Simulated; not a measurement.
Computed results, one entry a study.

## TlS4Br (model structure): optical spectrum from first principles

Symmetry: F-43m, No. 216, cubic system. Conventional cell: a = 9.592 Å, b = 9.592 Å, c = 9.592 Å, α = 90.00°, β = 90.00°, γ = 90.00°. Nearest to Tl lie 12 S at 3.92 Å. Nearest to Br lie 4 S at 2.60 Å. Nearest to S lie 3 S at 2.53 Å and 1 Br at 2.60 Å. Farther neighbours and most contacts between anions are not listed.

```yaml
method: DFT, PBE, plane-wave PAW, default files, scalar-relativistic, independent-particle optical response without local fields (and 2 further levels or steps)
program: unnamed code
settings_of_one_run: response mesh 6×6×6, line width 0.1 eV, carrier damping 0.2 eV, cutoff 420 eV, Fermi-Dirac occupations, smearing width 0.1 eV, geometry relaxed
cost: 3 runs, 50 s in all on 2 threads of AMD EPYC 9R45 (Zen 5), shared host (the runs of this entry)
notes: The structure was built from a prototype and need not be the compound’s stable phase. The program’s warnings: optics on partly filled bands. Bands touch or overlap by little at this level, so the carriers are few and their weight hangs on smearing, mesh and functional. The Fermi-Dirac width of 0.1 eV acts as an electron temperature of 1200 K in the carriers’ term. In the base run ε includes the program’s bounded estimate of what the bands above those summed add. Along x the bare Drude plasma energy is 1.1 eV; Re ε first rises through zero at 0.51 eV, far lower, because interband transitions screen the carriers. Im ε is 9.1 there, so the loss peak at that energy is weak. Spin-orbit coupling is left out although heavy atoms are present.
gap_on_the_path: 0 eV
main_peak_of_the_optical_conductivity_above_1_ev_first_axis: 3.50 eV
drude_plasma_energy_first_axis: 1.11 eV
centre_of_weight_of_the_strongest_loss_peak_in_the_window_first_axis: 16.8 eV
```

At this level (PBE, independent particles) TlS4Br is a semimetal or has a tiny gap, with few carriers whose number hangs on mesh and smearing, and a Drude plasma energy of 1.1 eV; it reflects 33 % at 550 nm. The cell shrank by 10.2 % in volume.

[Logs are printed without paths, hosts, clocks, repeated set-up lines and the standing remarks that a program may print on its own settings, such as how far it seeks lower states.]

[Hosts, paths, dates, database ids (printed as entryN), source tags and the programs' standing remarks are cut or masked in the printed files.]
